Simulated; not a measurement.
## Angle-resolved view of the (111) face of CsCl-type NbRu (slab Nb5Ru6)

Aim: the bands that angle-resolved photoemission would see on the (111) face of CsCl-type NbRu (slab Nb5Ru6), and the vacuum level.

Program: an electronic-structure code. Level of theory: DFT, PBEsol, plane-wave PAW, default files, scalar-relativistic, in the first sound run; inputs show where later runs differ. Results are calculated unless marked as measured.

## (1) Starting point

Symmetry: Pm-3m, No. 221, cubic system. Conventional cell: a = 3.184 Å, b = 3.184 Å, c = 3.184 Å, α = 90.00°, β = 90.00°, γ = 90.00°. Nearest to Ru lie 8 Nb at 2.76 Å. Nearest to Nb lie 8 Ru at 2.76 Å. Farther neighbours are not listed.

Coordinates:

```cif
data_structure
_symmetry_space_group_name_H-M 'Pm-3m'
_symmetry_Int_Tables_number 221
_cell_length_a 3.1840
_cell_length_b 3.1840
_cell_length_c 3.1840
_cell_angle_alpha 90.000
_cell_angle_beta 90.000
_cell_angle_gamma 90.000
_cell_volume 32.28
loop_
_atom_site_label
_atom_site_type_symbol
_atom_site_symmetry_multiplicity
_atom_site_Wyckoff_symbol
_atom_site_fract_x
_atom_site_fract_y
_atom_site_fract_z
_atom_site_occupancy
Ru1 Ru 1 b 0.50000 0.50000 0.50000 1
Nb1 Nb 1 a 0.00000 0.00000 0.00000 1
```

## (2) The crystal that the slab is cut from

The crystal itself, as given and without relaxation, is the reference for what the surface changes.

Input file input.yaml:

```yaml
crystal:
  lattice:
    - [3.184, 0.0, 0.0]
    - [0.0, 3.184, 0.0]
    - [0.0, 0.0, 3.184]
  atoms:
    - { symbol: Ru, position: [0.5, 0.5, 0.5] }
    - { symbol: Nb, position: [0.0, 0.0, 0.0] }
kpoints:
  mp_grid: { grid: [8, 8, 8] }
scf:
  occupations: { method: fermi_dirac, width: 0.05 }
  n_extra_bands: 4
hamiltonian:
  xc: pbesol
  pseudopotentials: { kind: paw }
output:
  forces: true
  stress: true
```

The run is started by

```
dft run input.yaml --threads 4 --pin off --max-ram 14336MiB --backend cpu --events-out ev --progress --plain --runs-dir out
```

Numbers of over 12 decimals in the logs are rounded to 6 here.

The program printed:

```text
scf.n_extra_bands = 4 over 15 filled bands (N_el = 29.0): the run solves 19 bands
Engine: dft, aarch64-unknown-linux-gnu
Pseudopotentials: kind: paw
Pseudopotential: Ru, paw, valence charge 16, recommended cutoff 420 eV (normal), Ru.paw
Pseudopotential: Nb, paw, valence charge 13, recommended cutoff 420 eV (normal), Nb.paw
Functional definition: PBEsol
  exchange = pbesol_x
  correlation = pbesol_c
Crystal: 2 atoms, lattice volume = 32.279 Å³
Basis set: ecut = 420 eV, 619 PW (Γ), exchange–correlation on 48×48×48 points (8 copies of the dense FFT grid, shifted against one another)
Bands: 19, of which v1, the nominal top of the filled ones, is band 15 counted from 1 (14 counted from 0)
Symmetry: 48 space group operations
Space group: Pm-3m (ITA 221), of the structure as read, at distance tolerance 3.2e-5 Å
k-points: 35 of 512
Non-local potential: Ru, projectors of the file, l = 0: 3, l = 1: 2, l = 2: 2, l = 3: 1
Non-local potential: Nb, projectors of the file, l = 0: 3, l = 1: 2, l = 2: 2, l = 3: 1
PAW form: soft (Blöchl's): semilocal exchange-correlation on the pseudo side does not see the compensation charge
PAW frozen core: Ru, regenerated for the run's functional, and the local potential with it (the file was generated under x = pbe(κ = 0.804, μ = 0.219515), c = pbe(β = 0.066725))
PAW frozen core: Nb, regenerated for the run's functional, and the local potential with it (the file was generated under x = pbe(κ = 0.804, μ = 0.219515), c = pbe(β = 0.066725))
PAW one-centre angular grid: Ru, 590 points (default); XC on 64 Gauss nodes
PAW one-centre angular grid: Nb, 590 points (default); XC on 64 Gauss nodes
Initial density: superposition of atomic densities (neutral atoms: chi_scale 0, normalization atom), corrected by the library's trained network
Initial wavefunctions: pseudopotential atomic-orbital guess
Functional: x = pbesol(κ = 0.804, μ = 0.123457), c = pbesol(β = 0.046)
SCF iter   1: F=—  HF=-10312.209180 eV  |F-HF|=—  |Δ(HF+E_count)|=         —  Δρ=7.25e-3  dr2=1.74e-2  ethr=1.77e-3  ⟨swp⟩=5.0  Hψ=2810  notcnv=0
preconditioner: auto → none  [metal: Δε(μ)=0.018 eV  Ē_g=4.951 eV  σ=0.050 eV  W_gap=0.09  n_scr=6 (ndim 8)  ℏωp=23.6 eV  f_vac=0.000  D(μ)=3.91/eV (n_scr^D=56)  sad-step TF]
SCF iter   2: F=—  HF=-10312.207874 eV  |F-HF|=—  |Δ(HF+E_count)|=   1.31e-3  Δρ=3.71e-3  dr2=4.40e-3  ethr=6.00e-5  ⟨swp⟩=2.2  Hψ=1122  notcnv=0
SCF iter   3: F=—  HF=-10312.207160 eV  |F-HF|=—  |Δ(HF+E_count)|=   7.14e-4  Δρ=2.75e-4  dr2=1.30e-5  ethr=1.52e-5  ⟨swp⟩=2.1  Hψ=872  notcnv=0
SCF iter   4: F=—  HF=-10312.207158 eV  |F-HF|=—  |Δ(HF+E_count)|=   1.22e-6  Δρ=4.96e-5  dr2=5.73e-7  ethr=4.47e-8  ⟨swp⟩=2.0  Hψ=1169  notcnv=0
iter 5 did not close the SCF: its close was put off for the readings that it lacked (scf_convergence_deferred on its scf_iter line)
SCF iter   5: F=-10312.207158 eV  HF=-10312.207158 eV  |F-HF|=1.29e-8  |Δ(HF+E_count)|=   1.02e-7  Δρ=7.03e-6  dr2=1.66e-8  ethr=1.98e-9  ⟨swp⟩=1.7  Hψ=875  notcnv=0
SCF iter   6: F=-10312.207158 eV  HF=-10312.207158 eV  |F-HF|=6.09e-10  |Δ(HF+E_count)|=   3.70e-9  Δρ=1.26e-6  dr2=6.66e-10  ethr=5.71e-11  ⟨swp⟩=1.9  Hψ=2054  notcnv=0
SCF 1 converged in 6 iterations: F = -10312.207158 eV  dr2 = 6.66e-10
  greatest PAW one-centre occupation: 0.999 electrons in one spin orbital (limit 2), on the Ru atom at site 0 (counted from 0), in its partial waves of l = 0
SCF converged after 6 iterations
Free energy (F): -10312.207158 eV
Harris-Foulkes:  -10312.207158 eV  (|F-HF|=6.09e-10)
Internal energy: -10312.175446 eV  (E = F + TS)
E sigma→0 (E₀):  -10312.191302 eV
Entropy (-TS):   -0.031712 eV (-15.856 meV/atom)
Fermi energy:    20.367545 eV
--- Per-component energies (eV) ---
  E_band       = -155.808790
  E_kinetic    = 907.617017
  E_local      = -2101.118886  (includes V_loc(G=0)·N_el)
  E_nonlocal   = 465.541154
  E_hartree    = 676.992886
  E_xc         = -363.434704
  E_vxc        = -450.454170  (∫ρ·V_xc dr)
  E_paw        = -6417.116726  (= ΣΔE_a)
  E_vpaw       = -331.379364  (= ΣTr[D̂ρ^β])
  E_aug_tail   = -0.000196  (compensation charges beyond the density's cutoff)
  E_ewald      = -3481.097996
  E_core_change = 0.442005  (= ΣΔE_core)
  E_smearing   = -0.031712  (= −TS)
  E_closure    = 0.000000  (closes the sum)
  Σ components = -10312.207158   (vs F -10312.207158, Δ=0.00e0)
--- Forces (eV/Å), atoms counted from 1 ---
  atom   1  Ru     0.00000000    -0.00000000    -0.00000000
  atom   2  Nb    -0.00000000    -0.00000000     0.00000000
  max |Σ_I F_I| component: 4.98e-29 eV/Å
--- Stress (GPa, compression-positive) ---
       -9.605576      -0.000000       0.000000
        0.000000      -9.605576       0.000000
        0.000000       0.000000      -9.605576
  P = ⅓ Tr σ = -9.6056 GPa (-96.056 kbar)
```

The job ended after 0.52 s (4 threads of Arm Neoverse V2, shared host; peak memory 0.3 GiB).

This step gave:

| Item | Value |
| --- | --- |
| free energy | -10312.2072 eV |
| energy at zero smearing | -10312.1913 eV |
| smearing term TS | 0.03171 eV |
| Fermi energy | 20.37 eV |
| symmetry operations | 48 |
| pressure | -9.606 GPa |

At this lattice the functional leaves a pressure of -9.6 GPa, which narrows the bands against the functional's own equilibrium.

The run ends at a pressure of -9.61 GPa.

## (3) Relaxing the atoms

System of this step: Nb5Ru6. The cell holds 11 atoms: 6 Ru and 5 Nb. Cell: a = 4.503 Å, b = 4.503 Å, c = 23.191 Å, α = 90.0°, β = 90.0°, γ = 60.0°. It derives from NbRu. How the cell was made: not stoichiometric; both faces alike. Regions: L1, 1 atom (1 Ru); L2, 1 atom (1 Nb); L3, 1 atom (1 Ru); mid, 3 atoms (2 Ru and 1 Nb); rest, 5 atoms (3 Nb and 2 Ru). Vacuum lies along c.

The cut or typed positions aren't at rest, and spectra shift with geometry, so the relaxation comes first. 3 atoms are held to stand for the bulk.

Input file input.yaml:

```yaml
crystal:
  lattice:
    - [4.5028559826, 0.0, 0.0]
    - [2.2514279913, 3.8995876705, 0.0]
    - [0.0, 0.0, 23.1914162855]
  atoms:
    - { symbol: Ru, position: [0.333333333, 0.333333333, 0.698164187] }
    - { symbol: Nb, position: [0.666666667, 0.666666667, 0.658531349] }
    - { symbol: Ru, position: [0.0, 0.0, 0.618898512] }
    - { symbol: Nb, position: [0.333333333, 0.333333333, 0.579265675] }
    - { symbol: Ru, position: [0.666666667, 0.666666667, 0.539632837] }
    - { symbol: Nb, position: [0.0, 0.0, 0.5] }
    - { symbol: Ru, position: [0.333333333, 0.333333333, 0.460367163] }
    - { symbol: Nb, position: [0.666666667, 0.666666667, 0.420734325] }
    - { symbol: Ru, position: [0.0, 0.0, 0.381101488] }
    - { symbol: Nb, position: [0.333333333, 0.333333333, 0.341468651] }
    - { symbol: Ru, position: [0.666666667, 0.666666667, 0.301835813] }
kpoints:
  mp_grid: { grid: [12, 12, 1] }
scf:
  occupations: { method: fermi_dirac, width: 0.05 }
  n_extra_bands: 10
hamiltonian:
  xc: pbesol
  pseudopotentials: { kind: paw }
output:
  forces: true
  write_potential: true
  volumetric_format: []
relax:
  f_tol: 0.03
  max_steps: 45
  constraints: [{ sites: [4, 5, 6] }]
```

The program printed:

```text
[...]
Crystal: 11 atoms, lattice volume = 407.225 Å³
Basis set: ecut = 420 eV, 7967 PW (Γ), exchange–correlation on 64×64×320 points (8 copies of the dense FFT grid, shifted against one another)
Bands: 91, of which v1, the nominal top of the filled ones, is band 81 counted from 1 (80 counted from 0)
Symmetry: 12 space group operations
[...]
k-points: 19 of 144
[...]
SCF iter   1: F=—  HF=-57370.670470 eV  |F-HF|=—  |Δ(HF+E_count)|=         —  Δρ=7.89e-3  dr2=1.84e0  ethr=1.77e-3  ⟨swp⟩=9.6  Hψ=8091  notcnv=0
[...]
SCF iter   6: F=-57370.579486 eV  HF=-57370.579490 eV  |F-HF|=3.31e-6  |Δ(HF+E_count)|=   7.91e-6  Δρ=4.54e-5  dr2=1.54e-5  ethr=1.40e-8  ⟨swp⟩=13.2  Hψ=18345  notcnv=0
SCF 1 converged in 6 iterations: F = -57370.579486 eV  dr2 = 1.54e-5
[...]
relax step   1: F+E_penalty+E_count = -57370.57948643 eV  Δ(F+E_penalty+E_count) = +0.000e0 eV  max|allowed force component| = 3.117e0 eV/Å  Δτ_max = 0.0000 Å  (6 SCF iters, dr2 threshold 2.25e-5 eV, accepted)
[...]
iter 1 solved again at ethr=1.30e-3 eV; its pass at ethr=3.10e-3 eV (dr2=2.09e0 eV) is discarded
[...]
SCF iter   6: F=-57371.694291 eV  HF=-57371.694316 eV  |F-HF|=2.54e-5  |Δ(HF+E_count)|=   6.44e-5  Δρ=6.99e-5  dr2=4.55e-5  ethr=6.21e-8  ⟨swp⟩=13.1  Hψ=18436  notcnv=0
SCF 2 converged in 6 iterations: F = -57371.694291 eV  dr2 = 4.55e-5
[...]
relax step   2: F+E_penalty+E_count = -57371.69429075 eV  Δ(F+E_penalty+E_count) = -1.115e0 eV  max|allowed force component| = 1.893e0 eV/Å  Δτ_max = 0.1950 Å  (6 SCF iters, dr2 threshold 1.00e-4 eV, accepted)
[...]
SCF iter   7: F=-57372.171805 eV  HF=-57372.171818 eV  |F-HF|=1.32e-5  |Δ(HF+E_count)|=   1.47e-5  Δρ=4.43e-5  dr2=1.79e-5  ethr=6.21e-8  ⟨swp⟩=12.6  Hψ=18073  notcnv=0
SCF 3 converged in 7 iterations: F = -57372.171805 eV  dr2 = 1.79e-5
relax step   3: F+E_penalty+E_count = -57372.17180482 eV  Δ(F+E_penalty+E_count) = -4.775e-1 eV  max|allowed force component| = 5.921e-1 eV/Å  Δτ_max = 0.1946 Å  (7 SCF iters, dr2 threshold 1.00e-4 eV, accepted)
[...]
relax step   4: F+E_penalty+E_count = -57372.17261598 eV  Δ(F+E_penalty+E_count) = -8.112e-4 eV  max|allowed force component| = 7.034e-1 eV/Å  Δτ_max = 0.1791 Å  (7 SCF iters, dr2 threshold 3.43e-5 eV, accepted)
[...]
relax step   5: F+E_penalty+E_count = -57372.24853433 eV  Δ(F+E_penalty+E_count) = -7.592e-2 eV  max|allowed force component| = 1.023e-1 eV/Å  Δτ_max = 0.0800 Å  (6 SCF iters, dr2 threshold 4.84e-5 eV, accepted)
[...]
relax step   6: F+E_penalty+E_count = -57372.24934643 eV  Δ(F+E_penalty+E_count) = -8.121e-4 eV  max|allowed force component| = 1.140e-1 eV/Å  Δτ_max = 0.0296 Å  (8 SCF iters, accepted)
SCF iter   1: F=—  HF=-57372.251907 eV  |F-HF|=—  |Δ(HF+E_count)|=         —  Δρ=1.47e-3  dr2=3.19e-2  ethr=1.34e-4  ⟨swp⟩=2.0  Hψ=2491  notcnv=0
[...]
SCF iter   7: F=-57372.251003 eV  HF=-57372.251003 eV  |F-HF|=3.69e-8  |Δ(HF+E_count)|=   1.73e-7  Δρ=2.20e-6  dr2=2.17e-8  ethr=6.21e-11  ⟨swp⟩=10.1  Hψ=15383  notcnv=0
SCF 7 converged in 7 iterations: F = -57372.251003 eV  dr2 = 2.17e-8
relax step   7: F+E_penalty+E_count = -57372.25100342 eV  Δ(F+E_penalty+E_count) = -1.657e-3 eV  max|allowed force component| = 5.419e-3 eV/Å  Δτ_max = 0.0135 Å  (7 SCF iters, accepted)
NSCF: frozen V_eff on 19 k-points
the band table was solved once a step of the walk had ended and its energy, with any forces and stress, was formed, with the checks that follow a solve (7620 applications of the Hamiltonian). They found nothing against the state; the energy, forces and stress were not computed again (output.eigenvalues in the input reference)
WARN: The output density's exchange-correlation potential varies sharply where the density is thin. Do not read a vacuum level from v_tot or v_xc, or from such a field of the output density. On a cell that repeats whose density bears no net charge and no dipole along the vacuum's axis use v_es (v_loc + v_h of the components); under efield.dipole_correction with no amplitude use v_es + v_field, which holds any externa [...]
SCF converged after 7 iterations
Free energy (F): -57372.251003 eV
[...]
Internal energy: -57372.148510 eV  (E = F + TS)
E sigma→0 (E₀):  -57372.199757 eV
Entropy (-TS):   -0.102493 eV (-9.318 meV/atom)
Fermi energy:    6.268093 eV
[...]
--- Forces (eV/Å), atoms counted from 1 ---
  atom   1  Ru     0.00000000     0.00000000     0.00541902
  atom   2  Nb    -0.00000000     0.00000000    -0.00410633
  atom   3  Ru    -0.00000000     0.00000000    -0.00401598
  atom   4  Nb     0.00000000    -0.00000000    -0.00253920
  atom   5  Ru     0.00000000     0.00000000     0.31104127
  atom   6  Nb    -0.00000000     0.00000000     0.00000000
  atom   7  Ru    -0.00000000    -0.00000000    -0.31104127
  atom   8  Nb     0.00000000     0.00000000     0.00253920
  atom   9  Ru    -0.00000000    -0.00000000     0.00401598
  atom  10  Nb     0.00000000    -0.00000000     0.00410633
  atom  11  Ru    -0.00000000    -0.00000000    -0.00541902
  max |Σ_I F_I| component: 6.68e-17 eV/Å
--- Band table (eV; the first three rows and the last of 19) ---
  k-point 0: bands = [... 77 lower, 5.9851, 5.9851, 5.9999, 5.9999, 6.3027, 6.5951, 6.5951, 6.6986, ... 6 higher]
  k-point 1: bands = [... 77 lower, 5.9264, 5.9608, 5.9654, 6.0158, 6.3733, 6.6260, 6.6307, 6.7402, ... 6 higher]
  k-point 2: bands = [... 77 lower, 5.8772, 5.8924, 5.9102, 6.1031, 6.4443, 6.7146, 6.7211, 6.7976, ... 6 higher]
  k-point 18: bands = [... 77 lower, 5.7623, 5.7623, 6.1173, 6.1173, 6.2852, 6.3389, 6.6962, 6.6962, ... 6 higher]
--- Relaxed structure (7 steps of the walk, 7 accepted, 0 SCFs on fresh bases) ---
  F+E_penalty+E_count = -57372.25100342 eV   max|allowed force component| = 5.419e-3 eV/Å
  atoms:
    - { symbol: Ru, position: [0.333333, 0.333333, 0.677256] }
    - { symbol: Nb, position: [0.666667, 0.666667, 0.654608] }
    - { symbol: Ru, position: [-2.3220180610136237e-18, 0, 0.615382] }
    - { symbol: Nb, position: [0.333333, 0.333333, 0.577532] }
    - { symbol: Ru, position: [0.666667, 0.666667, 0.539632837] }
    - { symbol: Nb, position: [0.0, 0.0, 0.5] }
    - { symbol: Ru, position: [0.333333, 0.333333, 0.460367] }
    - { symbol: Nb, position: [0.666667, 0.666667, 0.422468] }
    - { symbol: Ru, position: [2.3220180610136237e-18, 0, 0.384618] }
    - { symbol: Nb, position: [0.333333, 0.333333, 0.345392] }
    - { symbol: Ru, position: [0.666667, 0.666667, 0.322744] }
```

The job ended after 80 s (4 threads; peak memory 1.4 GiB; 5.2 min of CPU time).

The steps of the relaxation:

```tsv
step	energy less that of the first step (eV)	largest force component (eV/Å)
1	0.0000	3.1174
2	-1.1148	1.8925
3	-1.5923	0.5921
4	-1.5931	0.7034
5	-1.6690	0.1023
6	-1.6699	0.1140
7	-1.6715	0.0054
```

Forces are held to the 12 operations that the run works with; a distortion that breaks them can't arise in this run.

The atoms that moved most (Å):

```tsv
atom	dx	dy	dz	length
Ru11	0.000	0.000	0.485	0.485
Ru1	0.000	0.000	-0.485	0.485
Nb2	0.000	0.000	-0.091	0.091
Nb10	0.000	0.000	0.091	0.091
Ru3	0.000	0.000	-0.082	0.082
Ru9	0.000	0.000	0.082	0.082
Nb8	0.000	0.000	0.040	0.040
Nb4	0.000	0.000	-0.040	0.040
```

Numbers from this step:

```
free energy               : -57372.2510 eV
energy at zero smearing   : -57372.1998 eV
smearing term TS          : 0.1025 eV
Fermi energy              : 6.268 eV
symmetry operations       : 12
work function, upper face : 4.438 eV
work function, lower face : 4.438 eV
```

The relaxation ends 152 meV an atom lower, with a largest force component of 0.0054 eV/Å on the free atoms.

## (4) Bands by layer

The main run: bands along the zone's path, each state's share in the top and middle regions, the DOS and the planar potential.

Input file input.yaml:

```yaml
crystal:
  lattice:
    - [4.5028559826, 0.0, 0.0]
    - [2.2514279913, 3.8995876705, 0.0]
    - [0.0, 0.0, 23.1914162855]
  atoms:
    - { symbol: Ru, position: [0.3333333333, 0.3333333333, 0.6772561152] }
    - { symbol: Nb, position: [0.6666666667, 0.6666666667, 0.6546084662] }
    - { symbol: Ru, position: [0.0, 0.0, 0.6153817192] }
    - { symbol: Nb, position: [0.3333333333, 0.3333333333, 0.5775317579] }
    - { symbol: Ru, position: [0.6666666667, 0.6666666667, 0.539632837] }
    - { symbol: Nb, position: [0.0, 0.0, 0.5] }
    - { symbol: Ru, position: [0.3333333333, 0.3333333333, 0.460367163] }
    - { symbol: Nb, position: [0.6666666667, 0.6666666667, 0.4224682421] }
    - { symbol: Ru, position: [0.0, 0.0, 0.3846182808] }
    - { symbol: Nb, position: [0.3333333333, 0.3333333333, 0.3453915338] }
    - { symbol: Ru, position: [0.6666666667, 0.6666666667, 0.3227438848] }
kpoints:
  mp_grid: { grid: [12, 12, 1] }
scf:
  occupations: { method: fermi_dirac, width: 0.05 }
  n_extra_bands: 12
hamiltonian:
  xc: pbesol
  pseudopotentials: { kind: paw }
output:
  forces: true
  write_potential: true
  volumetric_format: []
  dos:
    projected: true
    de: 0.05
    e_range: [-30, 12]
    method: { smearing: { sigma: 0.15, scheme: gaussian } }
  eigenstates:
    kpoints:
      - [-0.33333333, 0.33333333, 0.0]
      - [-0.375, 0.3125, 0.0]
      - [-0.41666667, 0.29166667, 0.0]
      - [-0.45833333, 0.27083333, 0.0]
      - [0.5, 0.25, 0.0]
      - [0.45833333, 0.22916667, 0.0]
      # [... 30 more points ...]
      - [-0.375, 0.25, 0.0]
      - [-0.35416667, 0.29166667, 0.0]
    e_range: [-8.0, 4.0]
    unfold:
      supercell_matrix: [[1, 0, 0], [0, 1, 0], [0, 0, 1]]
      layers:
        axis: 3
        edges: [0.150266, 0.403543, 0.4192, 0.5808, 0.596456, 0.849733]
```

The program printed:

```text
[...]
Crystal: 11 atoms, lattice volume = 407.225 Å³
Basis set: ecut = 420 eV, 7967 PW (Γ), exchange–correlation on 64×64×320 points (8 copies of the dense FFT grid, shifted against one another)
Bands: 93, of which v1, the nominal top of the filled ones, is band 81 counted from 1 (80 counted from 0)
Symmetry: 12 space group operations
[...]
k-points: 19 of 144
[...]
SCF iter   1: F=—  HF=-57372.655824 eV  |F-HF|=—  |Δ(HF+E_count)|=         —  Δρ=1.57e-2  dr2=1.13e1  ethr=1.77e-3  ⟨swp⟩=9.6  Hψ=8252  notcnv=0
[...]
SCF iter  10: F=-57372.251003 eV  HF=-57372.251003 eV  |F-HF|=4.18e-7  |Δ(HF+E_count)|=   1.19e-6  Δρ=3.16e-6  dr2=3.74e-8  ethr=6.21e-11  ⟨swp⟩=14.5  Hψ=15103  notcnv=0
SCF 1 converged in 10 iterations: F = -57372.251003 eV  dr2 = 3.74e-8
[...]
SCF converged after 10 iterations
Free energy (F): -57372.251003 eV
[...]
Internal energy: -57372.148510 eV  (E = F + TS)
E sigma→0 (E₀):  -57372.199757 eV
Entropy (-TS):   -0.102493 eV (-9.318 meV/atom)
Fermi energy:    6.268128 eV
[...]
--- Forces (eV/Å), atoms counted from 1 ---
  atom   1  Ru    -0.00000000     0.00000000     0.00532756
  atom   2  Nb     0.00000000     0.00000000    -0.00410079
  atom   3  Ru     0.00000000     0.00000000    -0.00403391
  atom   4  Nb     0.00000000    -0.00000000    -0.00254285
  atom   5  Ru     0.00000000     0.00000000     0.31101590
  atom   6  Nb     0.00000000     0.00000000     0.00000000
  atom   7  Ru    -0.00000000    -0.00000000    -0.31101590
  atom   8  Nb     0.00000000     0.00000000     0.00254285
  atom   9  Ru    -0.00000000    -0.00000000     0.00403391
  atom  10  Nb     0.00000000    -0.00000000     0.00410079
  atom  11  Ru    -0.00000000    -0.00000000    -0.00532756
  max |Σ_I F_I| component: 2.34e-17 eV/Å
--- Band table (eV; the first three rows and the last of 19) ---
  k-point 0: bands = [... 77 lower, 5.9852, 5.9852, 5.9999, 5.9999, 6.3028, 6.5951, 6.5951, 6.6986, ... 8 higher]
  k-point 1: bands = [... 77 lower, 5.9265, 5.9608, 5.9654, 6.0158, 6.3734, 6.6261, 6.6308, 6.7402, ... 8 higher]
  k-point 2: bands = [... 77 lower, 5.8772, 5.8925, 5.9103, 6.1032, 6.4444, 6.7147, 6.7212, 6.7976, ... 8 higher]
  k-point 18: bands = [... 77 lower, 5.7623, 5.7623, 6.1173, 6.1173, 6.2853, 6.3389, 6.6962, 6.6962, ... 8 higher]
```

Run time: 39 s. Hardware: 4 threads; peak memory 1.6 GiB.

This step gave:

```
zero of energy                                 : Fermi level
share of occupied states in no projected shell : 0.0111 of the occupied states in the window
DOS at the Fermi level                         : 12.32 states/eV/cell
```

(Continued in part 2 of 3.)

[Logs are printed without paths, hosts, clocks, repeated set-up lines and the standing remarks that a program may print on its own settings, such as how far it seeks lower states.]

[Hosts, paths, dates, database ids (printed as entryN), source tags and the programs' standing remarks are cut or masked in the printed files.]

[Maps of the electrostatic potential energy from the program leave out the sawtooth potential of an applied field or a dipole correction, so their vacuum need not be flat; work functions include it.]
